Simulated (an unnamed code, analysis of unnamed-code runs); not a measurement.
# LiF (Fm-3m):V_F-V_F (F2 centre), energy along the line between two charge states (+1/0), part 2 of 2

How strongly does a change of charge at V_F-V_F (F2 centre) couple to the lattice of LiF (Fm-3m)? We take a cell of 64 host atoms with 2 F taken out, with the states relaxed beforehand.

unnamed code; plane-wave PAW DFT, r2SCAN; two charge states of a defect supercell on the line between their minima, with what follows for optical transitions and capture.

So far. Step 3 (Single points along the line): On a common scale the upper curve is charge +1 with an electron at the conduction bottom, so its minimum is set 3.49 eV (gap less level) over that of charge 0. Step 4 (Configuration-coordinate diagram): ΔQ = 1.251 amu½ Å, ΔR = 0.353 Å, so the mode's mass is 12.5 amu.

**4. Configuration-coordinate diagram (continued)**

Move from the lower to the upper state's minimum by atom:

```csv
atom,x (Å),y (Å),z (Å),size
F13,0.076,0.048,-0.048,0.102
F51,-0.076,-0.048,0.048,0.102
F20,0.076,-0.049,0.048,0.102
F44,-0.076,0.048,-0.048,0.102
Li2,-0.083,-0.030,-0.030,0.093
Li32,0.083,-0.030,-0.030,0.093
Li24,-0.082,0.031,0.030,0.093
Li55,0.082,0.030,0.030,0.092
Li3,-0.001,-0.075,-0.023,0.078
Li4,0.000,-0.023,-0.075,0.078
Li26,0.000,0.023,0.074,0.077
Li27,0.000,0.074,0.023,0.077
```

**5. Vertical changes of charge, corrected**

In an optical transition the ions can't follow, so only the electrons screen the change of charge; place-levels corrects the end points with that in mind.

Contents of cc1.vertical.yaml:

```yaml
host:
  run: host.point.run
states: [q0.point.run, q0_M2.point.run, qp1_M1.point.run, qp2.point.run]
geometry_from:
  q0.point.run: q0.relax_smeared.run
  q0_M2.point.run: q0_M2.relax_smeared.run
  qp1_M1.point.run: qp1_M1.relax_smeared.run
  qp2.point.run: qp2.relax_smeared.run
  cc1.qp1_M1.l1.run: qp1_M1.relax_smeared.run
  cc1.q0.l0.run: q0.relax_smeared.run
chemical_potentials:
  F:
    energy: -806.855705
    dataset: <sha256 of the dataset>
epsilon: 2.09
static_epsilon: 9.0
vertical:
  - { from: cc1.qp1_M1.l1.run, to: cc1.q0.l1.run, alignment: { sites: { defect_position: [0.25, 0.375, 0.375] } } }
  - { from: cc1.q0.l0.run, to: cc1.qp1_M1.l0.run, alignment: { sites: { defect_position: [0.25, 0.375, 0.375] } } }
```

Run with:

```sh
dft place-levels cc1.vertical.yaml -- --threads 4 --pin off --max-ram 14131MiB
```

What it wrote:

```text
[...]
(+2/+1) 5.724 eV above the valence edge, 4.602 eV under the conduction edge
(+1/0) 6.841 eV above the valence edge, 3.485 eV under the conduction edge
formation energy of charge +2: +2.297 eV with the Fermi level at the valence edge
formation energy of charge +1: +8.021 eV with the Fermi level at the valence edge
formation energy of charge 0: +14.863 eV with the Fermi level at the valence edge
vertical +1 to 0: -2.132 eV against the conduction edge, +8.195 eV against the valence edge
  from vertical[0].from (cc1.qp1_M1.l1.run) to vertical[0].to (cc1.q0.l1.run): correction +0.895 eV (with +0.000 eV of the moments' energy among images, +0.000 omitted), at epsilon 2.09, the first's at 9; [...]
  one-particle level at charge +1: +6.944 eV over the valence edge, correction -0.207 eV
  of that level: its mesh has one k-point along a cell vector, or a list of points, so that it can be tenths of an eV off: output.eigenstates.nscf_kmesh removes part of the error, and two divisions an axis in kpoints.mp_grid remove most of it
[...]
of states[0] (q0.point.run): its only k-point is the zone centre, where a defect's energies can be off by tenths of an eV or more: see "From the zone centre to a mesh" in the quickstart; [...]
  of states[1] (q0_M2.point.run): its only k-point is the zone centre, where a defect's energies can be off by tenths of an eV or more: see "From the zone centre to a mesh" in the quickstart; stability_check_not_made
  of vertical[0].from (cc1.qp1_M1.l1.run): its only k-point is the zone centre, where a defect's energies can be off by tenths of an eV or more: see "From the zone centre to a mesh" in the quickstart; stability_check_not_made
  of vertical[0].to (cc1.q0.l1.run): its only k-point is the zone centre, where a defect's energies can be off by tenths of an eV or more: see "From the zone centre to a mesh" in the quickstart
  of vertical[1].from (cc1.q0.l0.run): its only k-point is the zone centre, where a defect's energies can be off by tenths of an eV or more: see "From the zone centre to a mesh" in the quickstart; [...]
  of vertical[1].to (cc1.qp1_M1.l0.run): its only k-point is the zone centre, where a defect's energies can be off by tenths of an eV or more: see "From the zone centre to a mesh" in the quickstart; stability_check_not_made
```

Elapsed: 0.63 s, on 4 threads of Arm Neoverse V1, shared host.

Vertical changes of charge, corrected (eV). The first two columns give the cost with the electron taken from or given to that edge; the vertical level is the first column, with its sign turned where an electron leaves. One-particle levels count from the valence top, with their correction in brackets; a star marks one that the program finds not clear of the host's bands.

```csv
charges,"cost, electron at the valence top","cost, electron at the conduction bottom",correction,"one-particle level, first charge",second charge
+1 to 0,8.20,-2.13,0.90,6.94 (-0.21),9.28 (+2.00)
0 to +1,-5.44,4.89,0.81,6.62 (+0.33),4.13 (-1.94)
```

**6. Results**

| Quantity | Value |
| --- | --- |
| level (plus 1/0) above the valence top | 6.84 eV |
| ΔQ | 1.25 amu½ Å |
| relaxation energy of charge plus 1 | 0.55 eV |
| relaxation energy of charge 0 | 0.51 eV |
| effective phonon of charge 0 | 52 meV |
| Huang–Rhys factor of charge 0 | 9.8 |
| vertical level, plus 1 to 0 | 8.20 eV above the valence top |
| vertical level, 0 to plus 1 | 5.44 eV above the valence top |

**Reading.** A change of charge +1/0 moves the atoms by ΔQ = 1.25 amu½ Å and the cell's lattice takes up 0.55 eV (charge +1) and 0.51 eV (charge 0). From the lower to the upper state's minimum the largest moves are 0.08 to 0.10 Å, by 4 F and 8 Li atoms at least, 2.4 to 3.2 Å from the defect's centre. From the cell's curves alone, an electron falling from the conduction bottom emits at 2.98 eV, and lifting it back takes 4.03 eV. For +1 to 0, the corrected one-particle levels (6.94 and 9.28 eV) miss the vertical level from total energies (8.20 eV) by up to 1.25 eV; r2SCAN's curvature in the occupation and the error of the finite-size corrections both go into that miss. For 0 to +1, the corrected one-particle levels (6.62 and 4.13 eV) miss the vertical level from total energies (5.44 eV) by up to 1.31 eV; r2SCAN's curvature in the occupation and the error of the finite-size corrections both go into that miss. With the corrections the emission is 2.13 eV, not 2.98: the difference comes from what the ions beyond the cell would take up later and the corrections and alignments at the two structures. Ions beyond the cell can't answer the change of charge, so relaxation energies and S on the line, which come from uncorrected cell energies, are too small in ionic hosts, in small cells by a factor that can pass two. The runs told in this session's steps took 2.6 min of wall time together, on 4 threads. Keep in mind: sampling at the zone centre alone can move energies of charged and open-shell states by tenths of an eV or more in cells of this size; the images are only 8.0 Å apart; r2SCAN makes the gap too small and tends to spread out bound carriers.

[Logs are printed without paths, hosts, clocks, repeated set-up lines and the standing remarks that a program may print on its own settings, such as how far it seeks lower states.]

[Hosts, paths, dates, database ids (printed as entryN), source tags and the programs' standing remarks are cut or masked in the printed files.]

[For some hosts the program warned that the k-mesh of the response run may be too coarse for force constants and the static dielectric constant; such warnings are not shown here.]
